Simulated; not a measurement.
The crystal is ReS2 (layers cut from the bulk crystal).

The cell holds 12 atoms: 8 S and 4 Re. Cell: a = 6.358 Å, b = 6.460 Å, c = 30.200 Å, α = 90.0°, β = 90.0°, γ = 61.2°. It derives from ReS2. Vacuum lies along c.

```xyz
12
Lattice="6.3577 -0.0034 0.0000 3.1191 5.6574 0.0000 0.0000 0.0000 30.2000" Properties=species:S:1:pos:R:3
S     4.6772    4.3508   13.3474
S     7.9552    4.0963   13.5249
S     6.2796    1.4859   13.7403
S     3.2431    1.3166   13.9070
Re    6.1421    3.6216   15.0465
Re    3.3410    3.4759   15.0866
Re    1.4120    0.2413   15.1134
Re    4.9686    0.0922   15.1535
S     1.5099    2.4005   16.2930
S     4.8310    2.2279   16.4597
S     6.2745    5.2749   16.6751
S     3.1950    5.0238   16.8526
```

The structure was relaxed with PBE-D3(BJ). At the settings of the band run the largest force is still 0.10 eV/Å. The runs that relaxed it are not among those shown. Spin-orbit coupling is left out unless a run names it.

Gaps computed with an electronic-structure code without a self-energy: PBE 1.45 eV, r2SCAN 1.57 eV, HSE06 2.08 eV and PBE0 2.77 eV.

What gap should G0W0 on PBE give (3×3×1 mesh, 1602 empty bands, screening to 75 eV, PAW set soft_1 files)?

About 2.24 eV: on its mesh the run moves the gap from 1.47 eV by +0.79 eV, and the mesh misses the edges by 0.02 eV. Among the scalar-relativistic levels given, HSE06 is nearest (−0.16 eV). Bands and cutoff are finite, so the gap is not at the basis limit. The miss can reach some tenths of an eV and take either sign; the mesh is an error of its own. The mesh in the plane is coarse for a sheet; gap and any exciton binding can still move on denser ones. The runs have no spin polarisation. For a closed low-spin shell that is the natural state; where a d or f shell is open it is a constraint, and the gap is then not the crystal's own. With d states at the gap, one-shot GW leans hard on its start. The many-body steps are scalar-relativistic: spin-orbit coupling is not in them.

Measured cost of this study's runs, whether or not they are used above (ReS2, 12 atoms), all on 1 × NVIDIA H100 80GB HBM3 (shared by up to 6 runs) with 3 threads of AMD EPYC 7R13 (Zen 3), shared host:

| run | level | k-mesh | cutoff | empty bands | screening cutoff | frequencies | wall time |
| --- | --- | --- | --- | --- | --- | --- | --- |
| SCF and bands | PBE | 3×3×1 | 420 eV | – | – | – | 10 s |
| G0W0 | PBE | 3×3×1 | 420 eV | 1602 | 75 eV | contour deformation | 83 s |
| SCF and bands | HSE06 | 3×3×1 | 420 eV | – | – | – | 61 s |
| SCF and bands | r2SCAN | 6×6×1 | 500 eV | – | – | – | 17 s |
| SCF and bands | PBE0 | 3×3×1 | 420 eV | – | – | – | 58 s |

[Paths, hosts, dates, memory and timing lines, banners, echoed tables and standing remarks are left out of the program output.]

[Logs are printed without paths, hosts, clocks, repeated set-up lines and the standing remarks that a program may print on its own settings, such as how far it seeks lower states.]

[Runs of the session that timed out or met a known fault of the program may be left out.]

[Cells called generated may have been cut or substituted from an entry of the Crystallography Open Database or the Materials Project.]

[Hosts, paths, dates, database ids (printed as entryN), source tags and the programs' standing remarks are cut or masked in the printed files.]
